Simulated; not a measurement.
# CeCuSn: parallel and opposed starts, part 3 of 3

Does CeCuSn prefer parallel or opposed moments?

Plane-wave spin-polarised DFT; first run at PBE with U = 6 eV on Ce f; each input names its own settings.

So far, largest site moment (μB): step 2 (order 1, typed as ferro ++) 1.02; step 3 (run 2 (antiferro +−)) 1.01; step 5 (start 4: antiferro q=(0,1/2,0) +−−+) 1.01; step 6 (start 5: antiferro q=(0,0,1/2) +−+−) 1.01.

In doubt: couplings from runs with rigid moments are approximate, which bears on exchange couplings and what follows from them; a part-filled 4f shell, where there is one, can sit in one of many states (in some of the runs), so energies may not be the lowest and differences between runs may mislead; derivatives with an open 4f shell can jump between states (in some of the runs), which bears on exchange couplings and what follows from them.

### Step 7. Order 6, typed as antiferro q=(0,1/2,0) +−+−

Level of this step: PBE with U = 6 eV on Ce f; plane-wave spin-polarised DFT, collinear, default PAW files, self-consistent single point.

To compare like with like, the orbital state of the lowest run so far is carried over.

The cell is doubled to 12 atoms to hold this order.

input.yaml

```yaml
crystal:
  lattice:
    - [4.583, 0.0, 0.0]
    - [-4.583, 7.937988851, 0.0]
    - [0.0, 0.0, 7.865]
  atoms:
    - { symbol: Ce, position: [0.0, 0.0, 0.0], spin: 1.0 }
    - { symbol: Ce, position: [0.0, 0.5, 0.0], spin: -1.0 }
    - { symbol: Ce, position: [0.0, 0.0, 0.5], spin: 1.0 }
    - { symbol: Ce, position: [0.0, 0.5, 0.5], spin: -1.0 }
    - { symbol: Cu, position: [0.3333333333, 0.3333333334, 0.25] }
    - { symbol: Cu, position: [0.3333333333, 0.8333333333, 0.25] }
    - { symbol: Cu, position: [0.6666666667, 0.1666666666, 0.75] }
    - { symbol: Cu, position: [0.6666666667, 0.6666666666, 0.75] }
    - { symbol: Sn, position: [0.3333333333, 0.3333333334, 0.75] }
    - { symbol: Sn, position: [0.3333333333, 0.8333333333, 0.75] }
    - { symbol: Sn, position: [0.6666666667, 0.1666666666, 0.25] }
    - { symbol: Sn, position: [0.6666666667, 0.6666666666, 0.25] }
magnetization:
  spin_polarized: true
kpoints:
  mp_grid: { grid: [10, 5, 6] }
hamiltonian:
  xc: pbe
  hubbard:
    occupation_matrices:
      a0_more:
        matrix:
          - [0.5652, 0.0, 0.0, 0.0, 0.0, 0.0, 0.4902]
          - [0.0, 0.0043, 0.0, 0.0, 0.0007, 0.0, 0.0]
          - [0.0, 0.0, 0.0043, 0.0007, 0.0, 0.0, 0.0]
          - [0.0, 0.0, 0.0007, 0.0063, 0.0, 0.0, 0.0]
          - [0.0, 0.0007, 0.0, 0.0, 0.0063, 0.0, 0.0]
          - [0.0, 0.0, 0.0, 0.0, 0.0, 0.0029, 0.0]
          - [0.4902, 0.0, 0.0, 0.0, 0.0, 0.0, 0.4293]
      a0_less:
        matrix:
          - [0.0021, 0.0, 0.0, 0.0, 0.0, 0.0, 0.0003]
          - [0.0, 0.0039, 0.0, 0.0, 0.0005, 0.0, 0.0]
          - [0.0, 0.0, 0.0039, 0.0005, 0.0, 0.0, 0.0]
          - [0.0, 0.0, 0.0005, 0.0059, 0.0, 0.0, 0.0]
          - [0.0, 0.0005, 0.0, 0.0, 0.0059, 0.0, 0.0]
          - [0.0, 0.0, 0.0, 0.0, 0.0, 0.0028, 0.0]
          - [0.0003, 0.0, 0.0, 0.0, 0.0, 0.0, 0.0029]
      a1_more:
        matrix:
          - [0.5652, 0.0, 0.0, 0.0, 0.0, 0.0, -0.4902]
          - [0.0, 0.0043, 0.0, 0.0, -0.0007, 0.0, 0.0]
          - [0.0, 0.0, 0.0043, -0.0007, 0.0, 0.0, 0.0]
          - [0.0, 0.0, -0.0007, 0.0063, 0.0, 0.0, 0.0]
          - [0.0, -0.0007, 0.0, 0.0, 0.0063, 0.0, 0.0]
          - [0.0, 0.0, 0.0, 0.0, 0.0, 0.0029, 0.0]
          - [-0.4902, 0.0, 0.0, 0.0, 0.0, 0.0, 0.4293]
      a1_less:
        matrix:
          - [0.0021, 0.0, 0.0, 0.0, 0.0, 0.0, -0.0003]
          - [0.0, 0.0039, 0.0, 0.0, -0.0005, 0.0, 0.0]
          - [0.0, 0.0, 0.0039, -0.0005, 0.0, 0.0, 0.0]
          - [0.0, 0.0, -0.0005, 0.0059, 0.0, 0.0, 0.0]
          - [0.0, -0.0005, 0.0, 0.0, 0.0059, 0.0, 0.0]
          - [0.0, 0.0, 0.0, 0.0, 0.0, 0.0028, 0.0]
          - [-0.0003, 0.0, 0.0, 0.0, 0.0, 0.0, 0.0029]
    sites:
      - { site: 0, l: f, u_eff: 6.0, starting_ns: [{ spin: up, occupation_matrix: a0_more }, { spin: down, occupation_matrix: a0_less }] }
      - { site: 1, l: f, u_eff: 6.0, starting_ns: [{ spin: up, occupation_matrix: a0_less }, { spin: down, occupation_matrix: a0_more }] }
      - { site: 2, l: f, u_eff: 6.0, starting_ns: [{ spin: up, occupation_matrix: a1_more }, { spin: down, occupation_matrix: a1_less }] }
      - { site: 3, l: f, u_eff: 6.0, starting_ns: [{ spin: up, occupation_matrix: a1_less }, { spin: down, occupation_matrix: a1_more }] }
scf:
  occupations: { method: fermi_dirac, width: 0.1 }
  lower_state_search: "off"
checkpoint:
  write: ground.run
  compress: false
  write_wavefunctions: false
  write_every: 100000
```

Started as:

```bash
> dft run input.yaml --threads 4 --pin off --max-ram 8192MiB --backend cpu --events-out ev --progress --plain --runs-dir out
```

Numbers of over 12 decimals in the logs are rounded to 6 here.

Output:

```text
Ce: projections on atomic orbitals take those of the free atom [Kr 4d10] 4f1 5s2 5p6 5d1 6s2, of charge +0.00 (hamiltonian.pseudopotentials.projection_atoms); the dataset's partial waves leave at most 1.4e-5 of an orbital's norm unspanned inside its sphere
[...]
k-point 0 ↑: bands = [... 86 lower, 12.1387, 12.2921, 12.7237, 13.3253, 13.3915, 13.3918, 13.8322, 13.8323, ... 17 higher]
  k-point 1 ↑: bands = [... 86 lower, 12.1276, 12.3666, 12.6492, 13.2530, 13.3789, 13.3830, 13.4754, 13.4757, ... 17 higher]
  k-point 2 ↑: bands = [... 86 lower, 12.1054, 12.2158, 12.6527, 12.8423, 12.8455, 13.0975, 13.7276, 13.7278, ... 17 higher]
  k-point 71 ↓: bands = [... 86 lower, 12.1796, 12.1796, 12.1935, 12.1935, 13.0207, 13.0207, 13.0211, 13.0211, ... 17 higher]
[key lines of the parts left out:]
SCF converged after 17 iterations
Magnetization: -0.0000 μB (90.0000 up, 90.0000 down)
Free energy (F): -76903.642519 eV
Fermi energy:    12.647006 eV
```

Wall time 4.3 min (4 threads of Arm Neoverse V2, shared host); peak memory 4 GiB.

The run was cut off at the time limit after its SCF loop had closed; no result of it is taken.

### Step 8. Energies of the orders

Lowest of the starts tried; no proof of the ground state. Ranking, by row:

| typed order | final state | order kept | energy over the lowest (meV an atom) | energy (meV a magnetic atom) | largest moment (μB) | net moment (μB a cell) | atoms |
| --- | --- | --- | --- | --- | --- | --- | --- |
| ferro ++ | ferromagnetic | yes | 0 | 0 | 1.023 | 2.137 | 6 |
| antiferro q=(0,0,1/2) +-+- | antiferromagnetic | yes | 0.71 | 2.13 | 1.014 | 0 | 12 |
| antiferro q=(0,1/2,0) +--+ | antiferromagnetic | yes | 1.139 | 3.418 | 1.006 | 0 | 12 |
| antiferro +- | antiferromagnetic | yes | 1.144 | 3.431 | 1.006 | 0 | 6 |

### Step 9. Do the couplings give these energies?

Couplings from a run on the lowest state (rigid moments), the nearest shells, then any above a tenth of the largest J:

| pair | distance (Å) | mean J (meV) | range within the shell (meV) |
| --- | --- | --- | --- |
| Ce–Ce | 3.93 | 1.45 | 0 |
| Ce–Ce | 4.58 | 0.00259 | 0 |
| Ce–Ce | 6.04 | -0.00482 | 0 |
| Ce–Ce | 7.87 | 0.0872 | 0 |
| Ce–Ce | 7.94 | -0.00347 | 0 |
| Ce–Ce | 8.86 | 0.0024 | 0 |
| Ce–Ce | 9.10 | 0.00635 | 0 |
| Ce–Ce | 9.17 | -1.0e-5 | 0 |

With E = −Σ J e·e over ordered pairs, summed pair by pair out to 11.17 Å, the orders cost (meV a magnetic atom):

| typed order | self-consistent | from the couplings |
| --- | --- | --- |
| ferro ++ | 0.0 | 0.0 |
| antiferro q=(0,0,1/2) +-+- | 2.1 | 3.3 |
| antiferro q=(0,1/2,0) +--+ | 3.4 | 5.8 |
| antiferro +- | 3.4 | 5.7 |

### Step 10. Summary of results

| Property | Result |
| --- | --- |
| lowest of the finished runs | ferromagnetic (typed ferro ++) |
| largest site moment in that state | 1.02 μB |
| net moment a cell in that state | 2.14 μB |
| next state | antiferromagnetic, 2.13 meV a magnetic atom higher |

Of the runs that finished, the ferromagnetic state from the start «ferro ++» lies lowest, with moments up to 1.02 μB, 2.1 meV a magnetic atom below the next, an antiferromagnetic state. The ranking misses a lower state: the start «antiferro q=(0,1/2,0) +−+−» had converged 0.11 meV an atom below the lowest ranked state before its run was cut in a later stage. When it was cut no result file was written. The moments on Ce change by no more than 2 % between the orders, so they keep their size. A coupling run on the lowest state with moments reads a negative rotation (-0.46 meV a cell at q = (0.10, 0.10, 0.00) of its cell, a point of a coarse mesh), so another order, collinear or not, may lie lower; for orders in the ranking the self-consistent energies outweigh this reading. The couplings rank the orders otherwise than the self-consistent runs; why was not tested. Not in the ranking, since the run did not finish: «antiferro q=(0,1/2,1/2) +−+−» and «antiferro q=(0,1/2,0) +−+−». These are free energies at a smearing of 0.1 eV; extrapolated to zero width the step to the next state is 2.60 meV a magnetic atom.

To bear in mind: Only free energies at a smearing of 0.1 eV are compared; with states at the Fermi level the differences shift at zero width. Only 4 distinct end states were reached, which is no proof of the ground state: further patterns and wavevectors are not in the ranking. This is not the lowest state: the start «antiferro q=(0,1/2,0) +−+−» had converged 0.11 meV an atom lower before its run was cut in a later stage, so the results are those of an excited state. The cell is a database entry; whether it is the phase that this substance takes at low temperature was not checked, so the results belong to this structure alone. Compounds of Ce, Sm and Yb can be of mixed valence; a U then imposes a local moment that the real crystal need not have. Open f shells have many stationary orbital fillings and no spin–orbit coupling acts here, so the state need not be the lowest and spin-only moments miss the orbital part.

[Logs and program files are shortened in this print: banners, set-up blocks, solver, clock and traceback lines can be left out without a mark of their own.]

[Logs are printed without paths, hosts, clocks, repeated set-up lines and the standing remarks that a program may print on its own settings, such as how far it seeks lower states.]

[Hosts, paths, dates, database ids (printed as entryN), source tags and the programs' standing remarks are cut or masked in the printed files.]

[Where a cell is said to come from a database of computed structures, the database is the Materials Project.]
